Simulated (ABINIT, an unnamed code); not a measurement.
An input for ABINIT 10.8.3 (WO3 (Pm-3m)):

```
acell 3*1.0 Angstrom
rprim 
  3.806204750000 0.000000000000 0.000000000000
  0.000000000000 3.806204750000 0.000000000000
  0.000000000000 0.000000000000 3.806204750000
ntypat 2
znucl 74 8
natom 4
typat 1 2 2 2
xred 
  0.000000000000 0.000000000000 0.000000000000
  0.000000000000 0.000000000000 0.500000000000
  0.000000000000 0.500000000000 0.000000000000
  0.500000000000 0.000000000000 0.000000000000
pp_dirpath "pseudos"
pseudos "W.upf, O.upf"
ecut 36
iscf -2
irdden 1
kptopt 0
nkpt 50
kpt 
  0.00000000 0.00000000 0.00000000
  0.00000000 0.06250000 0.00000000
  0.00000000 0.12500000 0.00000000
  0.00000000 0.18750000 0.00000000
  0.00000000 0.25000000 0.00000000
  0.00000000 0.31250000 0.00000000
  0.00000000 0.37500000 0.00000000
  0.00000000 0.43750000 0.00000000
  0.00000000 0.50000000 0.00000000
  0.06250000 0.50000000 0.00000000
  0.12500000 0.50000000 0.00000000
  0.18750000 0.50000000 0.00000000
  0.25000000 0.50000000 0.00000000
  0.31250000 0.50000000 0.00000000
  0.37500000 0.50000000 0.00000000
  0.43750000 0.50000000 0.00000000
  0.50000000 0.50000000 0.00000000
  0.43750000 0.43750000 0.00000000
  0.37500000 0.37500000 0.00000000
  0.31250000 0.31250000 0.00000000
  0.25000000 0.25000000 0.00000000
  0.18750000 0.18750000 0.00000000
  0.12500000 0.12500000 0.00000000
  0.06250000 0.06250000 0.00000000
  0.00000000 0.00000000 0.00000000
  0.06250000 0.06250000 0.06250000
  0.12500000 0.12500000 0.12500000
  0.18750000 0.18750000 0.18750000
  0.25000000 0.25000000 0.25000000
  0.31250000 0.31250000 0.31250000
  0.37500000 0.37500000 0.37500000
  0.43750000 0.43750000 0.43750000
  0.50000000 0.50000000 0.50000000
  0.43750000 0.50000000 0.43750000
  0.37500000 0.50000000 0.37500000
  0.31250000 0.50000000 0.31250000
  0.25000000 0.50000000 0.25000000
  0.18750000 0.50000000 0.18750000
  0.12500000 0.50000000 0.12500000
  0.06250000 0.50000000 0.06250000
  0.00000000 0.50000000 0.00000000
  0.50000000 0.50000000 0.50000000
  0.50000000 0.50000000 0.43750000
  0.50000000 0.50000000 0.37500000
  0.50000000 0.50000000 0.31250000
  0.50000000 0.50000000 0.25000000
  0.50000000 0.50000000 0.18750000
  0.50000000 0.50000000 0.12500000
  0.50000000 0.50000000 0.06250000
  0.50000000 0.50000000 0.00000000
istwfk *1
nband 23
nbdbuf 2
tolwfr 1e-08
nstep 40
prtwf 0
prtvol 0
indata_prefix "in"
outdata_prefix "out"
tmpdata_prefix "tmp"
```

```sh
OMP_NUM_THREADS=1 mpirun -n 4 abinit run.abi > log
```

**Question.** How long will it take on 4 MPI ranks of Arm Neoverse V1, shared host, and how much memory?

It took 27 s; on shared hardware allow 14 s to 54 s. Peak host memory was 0.34 GiB.

[Paths, hosts, dates, memory and timing lines, banners, echoed tables and standing remarks are left out of the program output.]

[Logs are printed without paths, hosts, clocks, repeated set-up lines and the standing remarks that a program may print on its own settings, such as how far it seeks lower states.]

[Runs of the session that timed out or met a known fault of the program may be left out.]

[Hosts, paths, dates, database ids (printed as entryN), source tags and the programs' standing remarks are cut or masked in the printed files.]

[G0W0 gaps are taken among the corrected bands and points alone; a level outside them can change the order at an edge.]

[Where the unnamed code stands beside ABINIT at settings called matched, ABINIT's density can come from a denser mesh and the files from another edition; pairs whose starting gaps differed by over 0.03 eV were left out, so agreement reads better than it is.]
